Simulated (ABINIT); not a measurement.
TiO2 (Rutile), treated twice.

Symmetry: P4_2/mnm, No. 136, tetragonal system. Conventional cell: a = 4.592 Å, b = 4.592 Å, c = 2.957 Å, α = 90.00°, β = 90.00°, γ = 90.00°. Nearest to Ti lie 6 O at 1.95 to 1.98 Å. O has 3 Ti at 1.95 to 1.98 Å nearest. Farther neighbours and most contacts between anions are not listed.

```cif
data_structure
_symmetry_space_group_name_H-M 'P 1'
_symmetry_Int_Tables_number 1
_cell_length_a 4.5922
_cell_length_b 4.5922
_cell_length_c 2.9574
_cell_angle_alpha 90.000
_cell_angle_beta 90.000
_cell_angle_gamma 90.000
_cell_volume 62.37
loop_
_atom_site_label
_atom_site_type_symbol
_atom_site_fract_x
_atom_site_fract_y
_atom_site_fract_z
_atom_site_occupancy
Ti1 Ti 0.00000 0.00000 0.00000 1
Ti2 Ti 0.50000 0.50000 0.50000 1
O3 O 0.30496 0.30496 0.00000 1
O4 O 0.19504 0.80496 0.50000 1
O5 O 0.69504 0.69504 0.00000 1
O6 O 0.80496 0.19504 0.50000 1
```

The cell and positions come from the Crystallography Open Database and are kept as given unless a step says otherwise.

The first (ABINIT, G0W0 on PBE, norm-conserving files, 4×4×4 mesh, 92 bands, screening to 103.4 eV, Godby-Needs plasmon pole) moved the gap on the mesh from 1.92 eV to 3.38 eV.

What gap does the second give (ABINIT, evGW on PBE, norm-conserving files, 4×4×4 mesh, 92 bands, screening to 103.4 eV, Godby-Needs plasmon pole, carried to self-consistency)?

4.10 eV, that is +0.72 eV from the first. Updating W too weakens the screening and widens the gap further.

The 4×4×4 mesh is coarse for this cell, which bears on the long-range parts of exchange and screening.

In the updated screening the q = 0 part is built from Kohn-Sham bands under a rigid shift, the other q from the quasiparticle levels.

Measured cost of this study's runs, whether or not they are used above (ABINIT, PBE, TiO2, 6 atoms, cutoff 38 Ha), all on 4 MPI ranks of Arm Neoverse V2, shared host:

| run | k-mesh | bands | screening cutoff | frequencies | runs | wall time |
| --- | --- | --- | --- | --- | --- | --- |
| SCF | 4×4×8 | – | – | – | 1 | 64 s |
| states at fixed density | 4×4×4 | 100 | – | – | 1 | 57 s |
| screening | 4×4×4 | 92 | 3.8 Ha | plasmon pole | 1 | 2.3 min |
| G0W0 self-energy | 4×4×4 | 92 | 3.8 Ha | plasmon pole | 1 | 5.2 s |
| screening, one cycle | 4×4×4 | 92 | 3.8 Ha | plasmon pole | 6 | 31 s to 1.8 min each |
| evGW self-energy, one cycle | 4×4×4 | 92 | 3.8 Ha | plasmon pole | 3 | 5 min each |

Each time is that of one step. Some steps read the files of earlier runs, which need not all be listed here.

[Paths, hosts, dates, memory and timing lines, banners, echoed tables and standing remarks are left out of the program output.]

[Logs are printed without paths, hosts, clocks, repeated set-up lines and the standing remarks that a program may print on its own settings, such as how far it seeks lower states.]

[Runs of the session that timed out or met a known fault of the program may be left out.]

[Hosts, paths, dates, database ids (printed as entryN), source tags and the programs' standing remarks are cut or masked in the printed files.]

[G0W0 gaps are taken among the corrected bands and points alone; a level outside them can change the order at an edge.]

[Where the unnamed code stands beside ABINIT at settings called matched, ABINIT's density can come from a denser mesh and the files from another edition; pairs whose starting gaps differed by over 0.03 eV were left out, so agreement reads better than it is.]
